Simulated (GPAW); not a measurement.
**Mn2ZnAs2: optical spectrum from first principles**

Aim: the dielectric function of Mn2ZnAs2, and the optical constants that follow from it.

Main program and level: GPAW 26.7.0; DFT, RPBE, plane-wave PAW (GPAW data sets), scalar-relativistic, RPA, optical limit.

### 1. Starting point

Symmetry: P-3m1, No. 164, trigonal system. The conventional cell has a = 4.099 Å, b = 4.099 Å, c = 6.572 Å, α = 90.00°, β = 90.00°, γ = 120.00°. Nearest to As lie 4 Mn at 2.53 to 2.62 Å and 3 Zn at 2.82 Å. Zn has 6 As at 2.82 Å nearest. Mn has 4 As at 2.53 to 2.62 Å nearest. Farther neighbours are not listed.

### 2. Ground state

The self-consistent density comes first; it also tells whether there is a gap, which decides the occupations and the need for a Drude term.

This step: DFT, RPBE, plane-wave PAW (GPAW data sets), scalar-relativistic, ground state (GPAW 26.7.0).

gs.py reads:

```python
from ase import Atoms
from ase.dft.bandgap import bandgap
from gpaw import GPAW, PW, FermiDirac

atoms = Atoms(['As', 'As', 'Zn', 'Mn', 'Mn'],
              cell=[[4.09900000, 0.00000000, 0.00000000],
                    [-2.04950000, 3.54983813, 0.00000000],
                    [0.00000000, 0.00000000, 6.57200000]],
              scaled_positions=[[0.66666667, 0.33333333, 0.23207000],
                                [0.33333333, 0.66666667, 0.76793000],
                                [0.00000000, 0.00000000, 0.00000000],
                                [0.66666667, 0.33333333, 0.63056000],
                                [0.33333333, 0.66666667, 0.36944000]],
              pbc=[True, True, True])
atoms.set_initial_magnetic_moments([0.0, 0.0, 0.0, 4.0, 4.0])
atoms.calc = GPAW(mode=PW(500), xc='RPBE', kpts={'size': (6, 6, 4), 'gamma': True},
                  occupations=FermiDirac(0.05), maxiter=150, txt='gs.txt')
print('energy (eV)', atoms.get_potential_energy())
print('Fermi level (eV)', atoms.calc.get_fermi_level())
print('valence electrons', atoms.calc.get_number_of_electrons())
print('gap (eV)', bandgap(atoms.calc, output=None)[0])
print('direct gap (eV)', bandgap(atoms.calc, direct=True, output=None)[0])
print('moments', atoms.get_magnetic_moments().round(3).tolist())
atoms.calc.write('gs.gpw')
```

The run is started by

```console
OMP_NUM_THREADS=1 python gs.py
```

Numbers of over 12 decimals in the logs are rounded to 6 here.

The log of the run:

```text
__  _  _
 | _ |_)|_||  |
 |__||  | ||/\| - 26.7.0

Versions:
  Python: 3.12.14
  ASE:    3.29.0
  Numpy:  2.5.5
  Scipy:  1.18.1
  Libxc:  7.0.0

Input parameters:
  mode=PW(ecut=500.0),
  kpts=MonkhorstPack(size=(6, 6, 4), gamma=True),
  maxiter=150,
  occupations=Occupations(name='fermi-dirac', width=0.05, fixmagmom=False),
  xc=XC(name='RPBE')

Diagonalizing LCAO Hamiltonian
Converting LCAO to pw mode

         As

             Mn
         Mn

             As

       Zn

Atoms  # Å, Bohr magnetons
|   | symbol |         x |        y |        z |    initial magnetic moments |
| 0 |     As |  2.049500 | 1.183279 | 1.525164 | ( 0.0000,  0.0000,  0.0000) |
| 1 |     As | -0.000000 | 2.366559 | 5.046836 | ( 0.0000,  0.0000,  0.0000) |
| 2 |     Zn |  0.000000 | 0.000000 | 0.000000 | ( 0.0000,  0.0000,  0.0000) |
| 3 |     Mn |  2.049500 | 1.183279 | 4.144040 | ( 0.0000,  0.0000,  4.0000) |
| 4 |     Mn | -0.000000 | 2.366559 | 2.427960 | ( 0.0000,  0.0000,  4.0000) |

Unit cell  # Å
| periodic |         x |        y |        z |  lengths |     angles |
|      yes |  4.099000 | 0.000000 | 0.000000 | 4.099000 |  90.000000 |
|      yes | -2.049500 | 3.549838 | 0.000000 | 4.099000 |  90.000000 |
|      yes |  0.000000 | 0.000000 | 6.572000 | 6.572000 | 120.000000 |

Number of symmetries: 12
Symmetry operations  # r_c * U_cc + t_c -> r_c
|    | kind |            matrix            |
|  0 |  σ   |  1, 1, 0,  0,-1, 0,  0, 0, 1 |
|  1 |  S6  |  1, 1, 0, -1, 0, 0,  0, 0,-1 |
|  2 |  E   |  1, 0, 0,  0, 1, 0,  0, 0, 1 |
|  3 |  C2  |  1, 0, 0, -1,-1, 0,  0, 0,-1 |
|  4 |  C2  |  0, 1, 0,  1, 0, 0,  0, 0,-1 |
|  5 |  C3  |  0, 1, 0, -1,-1, 0,  0, 0, 1 |
|  6 |  S6  |  0,-1, 0,  1, 1, 0,  0, 0,-1 |
|  7 |  σ   |  0,-1, 0, -1, 0, 0,  0, 0, 1 |
|  8 |  σ   | -1, 0, 0,  1, 1, 0,  0, 0, 1 |
|  9 |  i   | -1, 0, 0,  0,-1, 0,  0, 0,-1 |
| 10 |  C3  | -1,-1, 0,  1, 0, 0,  0, 0, 1 |
| 11 |  C2  | -1,-1, 0,  0, 1, 0,  0, 0,-1 |

BZ-sampling:
  Number of BZ points: 144
  Number of IBZ points: 24

  Monkhorst-Pack size: [6, 6, 4]
  Monkhorst-Pack shift: [0.083333, 0.083333, 0.125]

K-points  # in reciprocal-cell coordinates
|     |                                coordinates |     weight |
|   0 | (  0.00000000,   0.00000000,   0.00000000) | 0.00694444 |
|   1 | (  0.00000000,   0.00000000,   0.25000000) | 0.01388889 |
|   2 | (  0.00000000,   0.00000000,   0.50000000) | 0.00694444 |
|   3 | (  0.16666667,   0.00000000,  -0.25000000) | 0.04166667 |
|   4 | (  0.16666667,   0.00000000,   0.00000000) | 0.04166667 |
|   5 | (  0.16666667,   0.00000000,   0.25000000) | 0.04166667 |
|   6 | (  0.16666667,   0.00000000,   0.50000000) | 0.04166667 |
|   7 | (  0.33333333,  -0.16666667,   0.00000000) | 0.04166667 |
|   8 | (  0.33333333,  -0.16666667,   0.25000000) | 0.08333333 |
|   9 | (  0.33333333,  -0.16666667,   0.50000000) | 0.04166667 |
| ... |                                            |            |
|  23 | (  0.50000000,   0.50000000,   0.50000000) | 0.02083333 |

Plane wave coefficients: 2449
Cutoff: 500.0 eV

Spin-components: 2 (collinear spins)
Bands:           40
Projectors:      28
Spin-degeneracy: 1
Datatype:        complex128

Parallelization:
  kpt:    1
  domain: 1
  band:   1

Density:
  Valence electrons: 52.0
  Components: 2
  Grid points: [24 24 35]
  Charge: 0.0  # |e|

Potential:
  Grid points: [24 24 35]

species:
  As:
    name:    Arsenic
    id:
    Z:       33.0
    valence: 5
    core:    28
    charge:  0.0  # [|e|]
    compensation charges:
      type: gauss
      rc: 0.33  # [Å]
      lmax: 2
    cutoffs:
      filter: 1.87  # [Å]
      core: 2.96  # [Å]
    projectors
    | kind |    occ | energy [eV] | rcut [Å] |
    |   4s |  2.000 |     -14.426 |    1.058 |
    |   4p |  3.000 |      -5.163 |    1.058 |
    |    s |        |      12.785 |    1.058 |
    |    p |        |      22.048 |    1.058 |
    |    d |        |       0.000 |    1.058 |

    Using partial waves for As as LCAO basis

  Zn:
    name:    Zinc
    id:
    Z:       30.0
    valence: 12
    core:    18
    charge:  0.0  # [|e|]
    compensation charges:
      type: gauss
      rc: 0.37  # [Å]
      lmax: 2
    cutoffs:
      filter: 2.14  # [Å]
      core: 2.28  # [Å]
    projectors
    | kind |    occ | energy [eV] | rcut [Å] |
    |   4s |  2.000 |      -5.882 |    1.286 |
    |   4p |  0.000 |      -1.115 |    1.270 |
    |   3d | 10.000 |     -10.078 |    1.180 |
    |    s |        |      21.329 |    1.286 |
    |    p |        |      26.096 |    1.270 |
    |    d |        |      17.133 |    1.180 |

    Using partial waves for Zn as LCAO basis

  Mn:
    name:    Manganese
    id:
    Z:       25.0
    valence: 15
    core:    10
    charge:  0.0  # [|e|]
    compensation charges:
      type: gauss
      rc: 0.38  # [Å]
      lmax: 2
    cutoffs:
      filter: 2.14  # [Å]
      core: 0.86  # [Å]
    projectors
    | kind |    occ | energy [eV] | rcut [Å] |
    |   3s |  2.000 |     -85.954 |    1.275 |
    |   4s |  2.000 |      -5.040 |    1.275 |
    |   3p |  6.000 |     -54.618 |    1.281 |
    |   4p |  0.000 |      -1.367 |    1.281 |
    |   3d |  5.000 |      -6.715 |    1.138 |
    |    d |        |      20.497 |    1.138 |

    Using partial waves for Mn as LCAO basis

Reference energy: -234923.926314  # eV

eigensolver:
  PPCG
  Converge bands: occupied
  niter=2

density mixing:
  MSR1-Mixer
  Pratt-step length: 0.05
  Maximum mixing coefficient: 0.75
  Old densities: 10
  SVD Regularization: 0.005
  Good broyden scale: 1.0
  Trust region scale: 1.0
  Backstep threshold: 4.0
  History deletion threshold: 6.0
  Fourier metric: weight=20.0, sigma=0.015

occupation numbers:
  Fermi-Dirac:
    width: 0.0500  # eV

poisson solver:
  ecut: 4000.0  # eV

xc functional:
  name: RPBE with 2 nearest neighbor stencil

convergence criteria:
- Maximum [total energy] change in last 3 cyles: 0.0005 eV / valence electron
- Maximum integral of absolute [dens]ity change: 0.0001 electrons / valence electron
- Maximum integral of absolute [eigenst]ate change: 4e-08 eV^2 / valence electron
maximum number of iterations: 150

SCF iterations
|iter     |      energy | eigst |  dens |  magmom |
|iter:   1||  -28.712477 | +0.34 |       |  +8.0115|
|iter:   2||  -27.856483 | -1.58 | -1.03 |  +7.9352|
|iter:   3||  -27.394957 | -1.91 | -1.19 |  +7.8252|
|iter:   4||  -27.366907 | -2.21 | -1.41 |  +7.8141|
|iter:   5||  -27.409874 | -2.63 | -1.59 |  +7.7671|
|iter:   6||  -27.430254 | -3.00 | -1.90 |  +7.6993|
|iter:   7||  -27.433944c| -3.64 | -2.34 |  +7.6654|
|iter:   8||  -27.434267c| -4.80 | -2.83 |  +7.6573|
|iter:   9||  -27.434509c| -4.74 | -3.00 |  +7.6432|
|iter:  10||  -27.434459c| -5.06 | -3.32 |  +7.6241|
|iter:  11||  -27.434390c| -5.80 | -3.53 |  +7.6108|
|iter:  12||  -27.434316c| -6.00 | -3.69 |  +7.6002|
|iter:  13||  -27.434286c| -6.57 | -3.93 |  +7.5945|
|iter:  14||  -27.434292c| -7.41c| -4.47c|  +7.5956|

Converged in 14 steps
SCF loop duration: 131.391 s (9.385 s/step)
Energy contributions relative to reference atoms: (reference = -234923.926314)

Energy contributions:
  Kinetic:          35.349263
  Coulomb:         -29.343666
  Zero:              0.276407
  External:          0.000000
  Xc:              -33.692737
  Entropy:          -0.047118
  Spinorbit:         0.000000
  ----------------------------
  Free energy:     -27.457851
  Extrapolated:    -27.434292

dipole moment: (-3.864085, -6.692791, -12.390712)  # |e|*Ang

Total magnetic moment: (0.000000, 0.000000, 7.595559)

Local magnetic moments
|        x |        y |         z |
| 0.000000 | 0.000000 | -0.059937 |  # As   0
| 0.000000 | 0.000000 | -0.059937 |  # As   1
| 0.000000 | 0.000000 |  0.050542 |  # Zn   2
| 0.000000 | 0.000000 |  3.536720 |  # Mn   3
| 0.000000 | 0.000000 |  3.536720 |  # Mn   4

Fermi level: 6.342
Eigenvalues  # (at kpt = [0.000, 0.000, 0.000])
| band index |      eig [eV] | occ [0-1] |      eig [eV] | occ [0-1] |
|          0 |       -74.935 |     1.000 |       -71.031 |     1.000 |
|        ... |               |           |               |           |
|         16 |         2.402 |     1.000 |         4.029 |     1.000 |
|         17 |         2.402 |     1.000 |         4.029 |     1.000 |
|         18 |         2.708 |     1.000 |         4.314 |     1.000 |
|         19 |         2.726 |     1.000 |         4.314 |     1.000 |
|         20 |         2.726 |     1.000 |         4.427 |     1.000 |
|         21 |         3.612 |     1.000 |         6.460 |     0.087 |
|         22 |         3.612 |     1.000 |         6.460 |     0.086 |
|         23 |         4.230 |     1.000 |         7.056 |     0.000 |
|         24 |         4.324 |     1.000 |         7.566 |     0.000 |
|         25 |         4.324 |     1.000 |         7.566 |     0.000 |
|         26 |         6.790 |     0.000 |         7.819 |     0.000 |
|         27 |         7.060 |     0.000 |         8.469 |     0.000 |
|         28 |         7.060 |     0.000 |         8.878 |     0.000 |
|         29 |         7.414 |     0.000 |         8.878 |     0.000 |
|         30 |         7.423 |     0.000 |         9.277 |     0.000 |
|        ... |               |           |               |           |
|         39 |        14.836 |     0.000 |        15.822 |     0.000 |

No gap
No difference between direct/indirect transitions

--- standard output ---
energy (eV) -27.434292
Fermi level (eV) 6.342254
valence electrons 52.0
gap (eV) 0.0
direct gap (eV) 0.0
moments [-0.06, -0.06, 0.051, 3.537, 3.537]
```

The job ended after 2.3 min (1 thread of Arm Neoverse V2, shared host; peak memory 0.27 GiB).

This step gave:

| Property | Result |
| --- | --- |
| energy | -27.43 eV |
| Fermi energy | 6.342 eV |
| electrons | 52 |
| site moments | -0.06, -0.06, 0.051, 3.537, 3.537 μB |

There are states at the Fermi level within the smearing, so the occupations stay smeared and the carriers get a Drude term.

### 3. Bands for the response

The response needs many more empty bands than the density does.

This step: DFT, RPBE, plane-wave PAW (GPAW data sets), scalar-relativistic, bands at fixed density (GPAW 26.7.0).

nscf.py reads:

```python
from ase.dft.bandgap import bandgap
from gpaw import GPAW, FermiDirac

calc = GPAW('gs.gpw').fixed_density(kpts={'size': (12, 12, 6), 'gamma': True}, nbands=61, convergence={'bands': 55},
                                    occupations=FermiDirac(0.05), txt='nscf.txt')
print('gap (eV)', bandgap(calc, output=None)[0])
print('direct gap (eV)', bandgap(calc, direct=True, output=None)[0])
calc.write('full.gpw', mode='all')
```

The run is started by

```console
OMP_NUM_THREADS=1 python nscf.py
```

The log of the run:

```text
Diagonalizing LCAO Hamiltonian
Converting LCAO to pw mode
convergence criteria:
- Maximum integral of absolute [eigenst]ate change: 4e-08 eV^2 / valence electron
maximum number of iterations: 150

SCF iterations
|iter     |      energy | eigst |  dens |  magmom |
|iter:   1||             | +2.47 |       |  +7.5956|
|iter:   2||             | +2.04 |       |  +7.5956|
|iter:   3||             | +1.41 |       |  +7.5956|
|iter:   4||             | +0.31 |       |  +7.5956|
|iter:   5||             | -0.27 |       |  +7.5956|
|iter:   6||             | -1.16 |       |  +7.5956|
|iter:   7||             | -1.76 |       |  +7.5956|
|iter:   8||             | -2.61 |       |  +7.5956|
|iter:   9||             | -3.26 |       |  +7.5956|
|iter:  10||             | -4.08 |       |  +7.5956|
|iter:  11||             | -4.73 |       |  +7.5956|
|iter:  12||             | -5.40 |       |  +7.5956|
|iter:  13||             | -6.03 |       |  +7.5956|
|iter:  14||             | -6.57 |       |  +7.5956|
|iter:  15||             | -6.95 |       |  +7.5956|
|iter:  16||             | -7.34 |       |  +7.5956|
|iter:  17||             | -7.64c|       |  +7.5956|
SCF steps: 17
  __  _  _
 | _ |_)|_||  |
 |__||  | ||/\| - 26.7.0

Versions:
  Python: 3.12.14
  ASE:    3.29.0
  Numpy:  2.5.5
  Scipy:  1.18.1
  Libxc:  7.0.0

Input parameters:
  mode=PW(ecut=500.0),
  convergence={'bands': 55},
  gpts=array([24, 24, 35]),
  kpts=MonkhorstPack(size=(12, 12, 6), gamma=True),
  maxiter=150,
  nbands=61,
  occupations=Occupations(name='fermi-dirac', width=0.05, fixmagmom=False),
  parallel={},
  xc=XC(name='RPBE')

--- standard output ---
gap (eV) 0.0
direct gap (eV) 0.0
```

Wall time 14 min (1 thread); peak memory 0.76 GiB.

(Continued in part 2 of 2.)

[Machine, clock and banner lines and Python warnings are left out of the logs.]

[Logs are printed without paths, hosts, clocks, repeated set-up lines and the standing remarks that a program may print on its own settings, such as how far it seeks lower states.]

[Hosts, paths, dates, database ids (printed as entryN), source tags and the programs' standing remarks are cut or masked in the printed files.]
